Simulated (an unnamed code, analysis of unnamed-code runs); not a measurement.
## Does Ba_K go to the (111) surface of K2Te?

How does the energy of Ba_K change with depth under the (111) face of K2Te? Model: a cell of 36 host atoms with 1 K taken out and 1 Ba put in, a symmetric slab with vacuum.

Main program and level: unnamed code; plane-wave PAW DFT, PBE; a slab with vacuum, neutral defects.

## (1) Starting point

The cell holds 36 atoms: 23 K, 1 Ba and 12 Te. Its edges and angles: a = 11.572 Å, b = 11.572 Å, c = 25.000 Å, α = 90.0°, β = 90.0°, γ = 60.0°. It derives from K2Te (space group Fm-3m), repeated 2×2×1. Vacuum lies along c. Nearest the centre at fractional (0.333, 0.332, 0.736): Ba3 at 0.00 Å, Te25 at 3.51 Å, Te16 at 3.52 Å, Te34 at 3.52 Å, K5 at 4.07 Å, K23 at 4.08 Å, K14 at 4.08 Å, K20 at 5.75 Å.

As a file:

```xyz
36
Lattice="11.5716 0.0000 0.0000 5.7858 10.0213 0.0000 0.0000 0.0000 25.0000" Properties=species:S:1:pos:R:3
K     2.8959    1.6761    8.9366
K    -0.0012    0.0003   13.7076
Ba    5.7803    3.3315   18.3921
K     5.7842    3.3441   11.2864
K     2.8889    1.6640   16.0586
K     0.0028    0.0041    6.5957
Te   -0.0045   -0.0072   17.2997
Te    5.7866    3.3458    7.6946
Te    2.8891    1.6705   12.4957
K     5.7875    6.6870    8.9354
K     2.8866    5.0067   13.7071
K     8.6730    8.3398   18.3962
K     8.6781    8.3531   11.2850
K     5.7796    6.6749   16.0554
K     2.8941    5.0151    6.5972
Te    2.8870    5.0037   17.2978
Te    8.6799    8.3568    7.6947
Te    5.7821    6.6808   12.4972
K     8.6784    1.6736    8.9353
K     5.7808    0.0009   13.7066
K    11.5637    3.3344   18.3974
K    11.5685    3.3409   11.2815
K     8.6748    1.6614   16.0542
K     5.7855    0.0054    6.5956
Te    5.7818   -0.0076   17.2981
Te   11.5725    3.3443    7.6924
Te    8.6749    1.6708   12.4941
K    11.5747    6.6853    8.9341
K     8.6763    5.0107   13.7059
K    14.4608    8.3420   18.3975
K    14.4634    8.3501   11.2854
K    11.5676    6.6776   16.0544
K     8.6790    5.0138    6.6004
Te    8.6744    5.0028   17.2971
Te   14.4657    8.3555    7.6920
Te   11.5685    6.6819   12.4953
```

The cell's shortest repeat is 11.6 Å.

## (2) The clean slab

The slab is cut stoichiometric, symmetric and without a dipole, at the in-plane lattice of the database's bulk structure, and all its atoms relax. Miller indices refer to pymatgen's conventional standard cell, whose axes can be ordered otherwise than in the space-group symbol.

Contents of slab/input.yaml:

```yaml
crystal:
  lattice:
    - [5.785814, 0.0, 0.0]
    - [2.892907, 5.010662, 0.0]
    - [0.0, 0.0, 25.0]
  atoms:
    - { symbol: K, position: [0.3333333, 0.3333333, 0.3582771] }
    - { symbol: K, position: [0.0, 0.0, 0.547241] }
    - { symbol: K, position: [0.6666667, 0.6666667, 0.7362048] }
    - { symbol: K, position: [0.6666667, 0.6666667, 0.452759] }
    - { symbol: K, position: [0.3333333, 0.3333333, 0.6417229] }
    - { symbol: K, position: [0.0, 0.0, 0.2637952] }
    - { symbol: Te, position: [0.0, 0.0, 0.6889639] }
    - { symbol: Te, position: [0.6666667, 0.6666667, 0.3110361] }
    - { symbol: Te, position: [0.3333333, 0.3333333, 0.5] }
basis:
  ecutwfc: 420
  xc_grid: 2
hamiltonian:
  xc: pbe
  pseudopotentials: { kind: paw, paw: { folder: soft_1 } }
kpoints:
  mp_grid: { grid: [4, 4, 1] }
scf:
  occupations: { method: fermi_dirac, width: 0.01 }
  max_iter: 80
relax:
  f_tol: 0.01
  max_steps: 100
  random_displacement: { amplitude: 0.03, seed: 6927 }
output:
  forces: true
  eigenvalues: true
```

On the command line:

```
> dft run input.yaml --threads 32 --pin off --max-ram 84787MiB --backend cuda --events-out ev --progress --plain --runs-dir out --max-vram 78GiB
```

Numbers of over 12 decimals in the logs are rounded to 6 here.

The program printed:

```text
[...]
Engine: dft, aarch64-unknown-linux-gnu
[...]
Pseudopotential: K, paw, valence charge 9, recommended cutoff 420 eV (normal), soft_1/K.paw
Pseudopotential: Te, paw, valence charge 16, recommended cutoff 420 eV (normal), soft_1/Te.paw
Functional definition: PBE
[...]
Crystal: 9 atoms, lattice volume = 724.769 Å³
Basis set: ecut = 420 eV, 14195 PW (Γ), exchange–correlation on 80×80×360 points (8 copies of the dense FFT grid, shifted against one another)
Bands: 62, of which v1, the nominal top of the filled ones, is band 51 counted from 1 (50 counted from 0)
[...]
k-points: 10 of 16 (time reversal used)
[...]
Functional: x = pbe(κ = 0.804, μ = 0.219515), c = pbe(β = 0.066725)
SCF iter   1: F=—  HF=-30178.399222 eV  |F-HF|=—  |Δ(HF+E_count)|=         —  Δρ=1.56e-2  dr2=8.36e0  ethr=3.10e-3  ⟨swp⟩=13.6  Hψ=3696  notcnv=0  defer=6
[...]
SCF iter   6: F=-30175.696252 eV  HF=-30175.696252 eV  |F-HF|=2.17e-8  |Δ(HF+E_count)|=   2.83e-7  Δρ=2.04e-6  dr2=7.79e-8  ethr=9.80e-11  ⟨swp⟩=15.3  Hψ=3872  notcnv=0
SCF 3 converged in 6 iterations: F = -30175.696252 eV  dr2 = 7.79e-8
[...]
relax step   3: F+E_penalty+E_count = -30175.69625215 eV  Δ(F+E_penalty+E_count) = -2.933e-3 eV  max|allowed force component| = 4.461e-3 eV/Å  Δτ_max = 0.0226 Å  (6 SCF iters, accepted)
SCF converged after 6 iterations
Free energy (F): -30175.696252 eV
[...]
Fermi energy:    0.993748 eV
--- Per-component energies (eV) ---
[...]
--- Forces (eV/Å), atoms counted from 1 ---
[...]
--- Band table (eV; the first three rows and the last of 10) ---
[...]
--- Relaxed structure (3 steps of the walk, 3 accepted, 0 SCFs on fresh bases) ---
[...]
```

Wall time 5 s (1 × NVIDIA GB200 with 32 threads of Arm Neoverse V2, shared host); peak memory 1.1 GiB.

Relaxation path:

| step | energy less that of the first step (eV) | largest force component (eV/Å) |
| --- | --- | --- |
| 1 | 0.0000 | 0.1864 |
| 2 | -0.0164 | 0.0390 |
| 3 | -0.0194 | 0.0045 |

The atoms that moved most (Å, from the sites as typed, ahead of the random displacement, the mean shift of all atoms taken out):

| atom | dx | dy | dz | length |
| --- | --- | --- | --- | --- |
| Te8 | -0.001 | 0.000 | -0.074 | 0.074 |
| Te7 | 0.001 | -0.002 | 0.074 | 0.074 |
| K2 | 0.000 | 0.002 | 0.027 | 0.027 |
| K4 | 0.000 | 0.001 | -0.026 | 0.026 |
| K1 | -0.001 | 0.001 | -0.014 | 0.014 |
| K5 | -0.001 | -0.001 | 0.013 | 0.013 |
| K6 | 0.000 | -0.001 | 0.007 | 0.007 |
| K3 | 0.001 | -0.003 | -0.006 | 0.007 |

With the common shift taken out, atoms move by up to 0.07 Å from the bulk-cut sites, and by up to 0.07 Å along the normal.

On a dense mesh the slab's energy differs by under 1 meV an atom, so the sampling is kept; the layers are compared at one sampling, where most of this error should cancel, which was not tested.

## (3) Does the supercell reconstruct?

The clean supercell is relaxed from displaced atoms, since a reconstruction that only the larger cell allows would otherwise be counted to the defect.

Contents of pristine.relax/input.yaml:

```yaml
crystal:
  lattice:
    - [11.571628, 0.0, 0.0]
    - [5.785814, 10.021324, 0.0]
    - [0.0, 0.0, 25.0]
  atoms:
    - { symbol: K, position: [0.16640011, 0.16671892, 0.35754903] }
    - { symbol: K, position: [-0.00028786, 0.0001135, 0.548135] }
    - { symbol: K, position: [0.33340845, 0.33298374, 0.73577991] }
    - { symbol: K, position: [0.3331644, 0.33335047, 0.45154918] }
[... 26 atom lines left out ...]
    - { symbol: K, position: [0.8331644, 0.83335047, 0.45154918] }
    - { symbol: K, position: [0.66652999, 0.66644889, 0.64207872] }
    - { symbol: K, position: [0.49992548, 0.49984933, 0.26392217] }
    - { symbol: Te, position: [0.49998113, 0.49976647, 0.69176586] }
    - { symbol: Te, position: [0.83312426, 0.83327883, 0.30789787] }
    - { symbol: Te, position: [0.6663835, 0.66676146, 0.4998254] }
basis:
  ecutwfc: 420
  xc_grid: 2
hamiltonian:
  xc: pbe
  pseudopotentials: { kind: paw, paw: { folder: soft_1 } }
kpoints:
  mp_grid: { grid: [2, 2, 1] }
scf:
  occupations: { method: fermi_dirac, width: 0.01 }
  max_iter: 100
output:
  forces: true
relax:
  f_tol: 0.015
  max_steps: 80
  random_displacement: { amplitude: 0.05, seed: 6936 }
```

The program printed:

```text
[...]
Crystal: 36 atoms, lattice volume = 2899.076 Å³
Basis set: ecut = 420 eV, 56585 PW (Γ), exchange–correlation on 160×160×360 points (8 copies of the dense FFT grid, shifted against one another)
Bands: 245, of which v1, the nominal top of the filled ones, is band 204 counted from 1 (203 counted from 0)
[...]
k-points: 4
[...]
relax step   1: F+E_penalty+E_count = -120702.71717994 eV  Δ(F+E_penalty+E_count) = +0.000e0 eV  max|allowed force component| = 1.639e-1 eV/Å  Δτ_max = 0.0000 Å  (9 SCF iters, dr2 threshold 5.63e-6 eV [...]
[...]
SCF iter   6: F=-120702.769258 eV  HF=-120702.769258 eV  |F-HF|=3.46e-7  |Δ(HF+E_count)|=   1.18e-6  Δρ=4.38e-6  dr2=6.85e-7  ethr=4.11e-10  ⟨swp⟩=4.8  Hψ=3126  notcnv=0
[...]
SCF iter   1: F=—  HF=-120702.784718 eV  |F-HF|=—  |Δ(HF+E_count)|=         —  Δρ=4.07e-4  dr2=1.08e-2  ethr=8.64e-5  ⟨swp⟩=6.0  Hψ=1736  notcnv=0  defer=146
[...]
SCF 4 converged in 2 iterations: F = -120702.785021 eV  dr2 = 4.17e-9
relax step   4: F+E_penalty+E_count = -120702.78502052 eV  Δ(F+E_penalty+E_count) = -4.118e-9 eV  max|allowed force component| = 3.947e-3 eV/Å  Δτ_max = 0.0000 Å  (2 SCF iters, accepted)
SCF converged after 2 iterations
[...]
--- Relaxed structure (4 steps of the walk, 4 accepted, 0 SCFs on fresh bases) ---
[...]
```

It took 4 s on 1 × NVIDIA GB200 with 32 threads; peak memory 1.4 GiB.

Atoms end at most 0.01 Å from the small cell's positions, so the small cell's structure is at least a local minimum.

## (4) The defect, layer by layer

Each layer's defect is relaxed from random displacements. Layer 1 is shown in full.

Contents of layer1_M1.relax/input.yaml:

```yaml
crystal:
  lattice:
    - [11.571628, 0.0, 0.0]
    - [5.785814, 10.021324, 0.0]
    - [0.0, 0.0, 25.0]
  atoms:
    - { symbol: K, position: [0.16663353, 0.16725183, 0.35746506] }
    - { symbol: K, position: [-0.00011654, 3.088e-05, 0.54830419] }
    - { symbol: Ba, position: [0.33330726, 0.33243826, 0.73568263] }
    - { symbol: K, position: [0.33301584, 0.33369669, 0.45145717] }
    - { symbol: K, position: [0.16663099, 0.16605084, 0.64234248] }
    - { symbol: K, position: [3.422e-05, 0.00040899, 0.26382619] }
    - { symbol: Te, position: [-2.777e-05, -0.00071825, 0.69198745] }
    - { symbol: Te, position: [0.33312754, 0.33387246, 0.30778219] }
    - { symbol: Te, position: [0.16632309, 0.16669748, 0.49982987] }
    - { symbol: K, position: [0.16650292, 0.66728183, 0.35741574] }
    - { symbol: K, position: [-0.00034856, 0.49960048, 0.54828512] }
    - { symbol: K, position: [0.33340496, 0.83220361, 0.73584928] }
    - { symbol: K, position: [0.33317598, 0.8335335, 0.45139888] }
    - { symbol: K, position: [0.16642862, 0.66606483, 0.64221552] }
    - { symbol: K, position: [-0.00011819, 0.50043927, 0.26388899] }
    - { symbol: Te, position: [-0.00016355, 0.4993041, 0.69191395] }
    - { symbol: Te, position: [0.33315076, 0.83389949, 0.30778616] }
    - { symbol: Te, position: [0.16635492, 0.66665377, 0.49988949] }
    - { symbol: K, position: [0.66647279, 0.16700122, 0.35741116] }
    - { symbol: K, position: [0.49952178, 8.588e-05, 0.54826535] }
    - { symbol: K, position: [0.83295154, 0.33272865, 0.73589516] }
    - { symbol: K, position: [0.83303532, 0.3333803, 0.45126021] }
    - { symbol: K, position: [0.6667741, 0.16578171, 0.64216854] }
    - { symbol: K, position: [0.49970901, 0.00053496, 0.263823] }
    - { symbol: Te, position: [0.50003283, -0.00076136, 0.69192371] }
    - { symbol: Te, position: [0.83321757, 0.33371574, 0.3076964] }
    - { symbol: Te, position: [0.66630357, 0.1667263, 0.49976315] }
    - { symbol: K, position: [0.66671364, 0.66710861, 0.35736497] }
    - { symbol: K, position: [0.49978765, 0.50000716, 0.54823464] }
    - { symbol: K, position: [0.83347076, 0.83242091, 0.73590092] }
    - { symbol: K, position: [0.83328461, 0.83323803, 0.45141641] }
    - { symbol: K, position: [0.66647937, 0.66633967, 0.64217515] }
    - { symbol: K, position: [0.49987138, 0.50031146, 0.26401577] }
    - { symbol: Te, position: [0.5000195, 0.49921169, 0.69188364] }
    - { symbol: Te, position: [0.83320886, 0.83377661, 0.30768046] }
    - { symbol: Te, position: [0.66634752, 0.66676887, 0.49981357] }
basis:
  ecutwfc: 420
  xc_grid: 2
hamiltonian:
  xc: pbe
  pseudopotentials: { kind: paw, paw: { folder: soft_1 } }
kpoints:
  mp_grid: { grid: [2, 2, 1] }
magnetization:
  spin_polarized: true
  initial_magnetization: 1
  spin_locking: { lock_magnetization: hard }
scf:
  occupations: { method: fermi_dirac, width: 0.01 }
  max_iter: 80
output:
  forces: true
relax:
  f_tol: 0.03
  max_steps: 90
  random_displacement: { amplitude: 0.05, seed: 6928 }
```

The program printed:

```text
[...]
Crystal: 36 atoms, lattice volume = 2899.076 Å³
Basis set: ecut = 420 eV, 56585 PW (Γ), exchange–correlation on 160×160×360 points (8 copies of the dense FFT grid, shifted against one another)
Bands: 246, of which v1, the nominal top of the filled ones, is band 205 counted from 1 (204 counted from 0)
[...]
k-points: 4
[...]
relax step   1: F+E_penalty+E_count = -125114.26877198 eV  Δ(F+E_penalty+E_count) = +0.000e0 eV  max|allowed force component| = 2.628e-1 eV/Å  Δτ_max = 0.0000 Å  (10 SCF iters, dr2 threshold 2.25e-5 e [...]
[...]
SCF iter   1: F=—  HF=-125114.380017 eV  |F-HF|=—  |Δ(HF+E_count)|=         —  Δρ=3.95e-4 (↑3.55e-4 ↓3.95e-4)  dr2=5.83e-2  dr2_m=7.04e-5  M=1.000 μB ∫|m|=1.034 μB  β_m=0.30  ethr=1.43e-5  ⟨swp⟩=3.0   [...]
[...]
SCF 2 converged in 7 iterations: F = -125114.370879 eV  dr2 = 7.07e-7
[...]
SCF 4 converged in 8 iterations: F = -125114.411007 eV  dr2 = 3.23e-8
relax step   4: F+E_penalty+E_count = -125114.41100674 eV  Δ(F+E_penalty+E_count) = -9.437e-3 eV  max|allowed force component| = 2.093e-2 eV/Å  Δτ_max = 0.0532 Å  (8 SCF iters, accepted)
SCF converged after 8 iterations
[...]
--- Relaxed structure (4 steps of the walk, 4 accepted, 0 SCFs on fresh bases) ---
[...]
```

Wall time 7.5 s (1 × NVIDIA GB200 with 32 threads); peak memory 1.7 GiB; 36 s of CPU time.

(Continued in part 2 of 2.)

[Logs are printed without paths, hosts, clocks, repeated set-up lines and the standing remarks that a program may print on its own settings, such as how far it seeks lower states.]

[Hosts, paths, dates, database ids (printed as entryN), source tags and the programs' standing remarks are cut or masked in the printed files.]

[Maps of the electrostatic potential energy from the unnamed code leave out the sawtooth potential of an applied field or a dipole correction, so their vacuum need not be flat.]
